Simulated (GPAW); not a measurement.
Two runs for the K K edge of atom 1 in K2S (Cmcm). Run A: GPAW, RPBE, full core hole (charged cell), 18-atom cell with 8.3 Å between holes, 3×3×3 k points, dipole transitions, Gaussian full width 0.9 eV up to 4 eV, rising linearly to 3.5 eV at 25 eV. Run B differs in one choice.

Energy from the lowest empty level; intensity scaled to a mean of 1 over the first 20 eV:

```csv
E (eV),A,B
-2.0,0.00,0.00
-1.4,0.00,0.00
-0.8,0.00,0.00
-0.2,0.00,0.00
0.4,0.02,0.03
1.0,0.12,0.08
1.6,0.71,0.20
2.2,1.85,0.53
2.8,2.63,1.50
3.4,2.29,2.80
4.0,1.81,2.81
4.6,1.12,1.83
5.2,0.80,1.06
5.8,0.55,0.72
6.4,0.42,0.52
7.0,0.38,0.41
7.6,0.44,0.40
8.2,0.59,0.49
8.8,0.76,0.67
9.4,0.89,0.80
10.0,0.92,0.90
10.6,0.85,0.94
11.2,0.79,0.86
11.8,0.84,0.82
12.4,0.98,0.92
13.0,1.09,1.05
13.6,1.13,1.12
14.2,1.16,1.15
14.8,1.21,1.19
15.4,1.27,1.25
16.0,1.30,1.28
16.6,1.26,1.28
17.2,1.18,1.26
17.8,1.08,1.20
18.4,0.99,1.10
19.0,0.90,1.00
19.6,0.82,0.92
20.2,0.76,0.87
20.8,0.73,0.85
21.4,0.73,0.84
22.0,0.76,0.84
22.6,0.81,0.86
23.2,0.86,0.88
23.8,0.91,0.90
24.4,0.92,0.90
25.0,0.92,0.89
25.6,0.90,0.87
26.2,0.87,0.83
26.8,0.84,0.80
27.4,0.82,0.77
28.0,0.82,0.77
28.6,0.84,0.80
29.2,0.90,0.87
```

Question: What was changed?
a) the size of the supercell
b) the broadening
c) the plane-wave cutoff
d) the volume of the cell

(a): run B changes the supercell atoms from 18 to 6, and the k mesh follows the cell. The scaled spectrum changes by 32 % r.m.s. A shift of +0.8 eV leaves 10 %. The highest intensity below 24 eV goes from 2.8 eV (2.63) to 3.7 eV (2.97). Other settings could leave a like mark; this is the one that was changed.

What the underlying runs cost (GPAW, RPBE, K2S, cutoff 430 eV), all on 4 MPI ranks of Arm Neoverse V2, shared host:

| run | atoms | k-mesh | spectrum's k-mesh | empty bands | core hole | wall time |
| --- | --- | --- | --- | --- | --- | --- |
| SCF | 6 | 6×6×4 | – | – | – | 19 s |
| core-level spectrum | 18 | 3×3×3 | 3×3×3 | 262 | FCH | 10 min |
| core-level spectrum | 6 | 4×4×3 | 5×5×4 | 90 | FCH | 64 s |

[Banner, clock and machine lines of the logs are left out without a mark of their own.]

[Logs are printed without paths, hosts, clocks, repeated set-up lines and the standing remarks that a program may print on its own settings, such as how far it seeks lower states.]

[Hosts, paths, dates, database ids (printed as entryN), source tags and the programs' standing remarks are cut or masked in the printed files.]

[Lists of maxima count a maximum above −3 eV only where it reaches 4 % of the highest in the window and stands out from its surroundings by 2 % of it (1.5 % where it reaches 55 %); shoulders and weaker maxima are passed over, and of the rest the first, up to two pre-edge ones and the few strongest are named.]
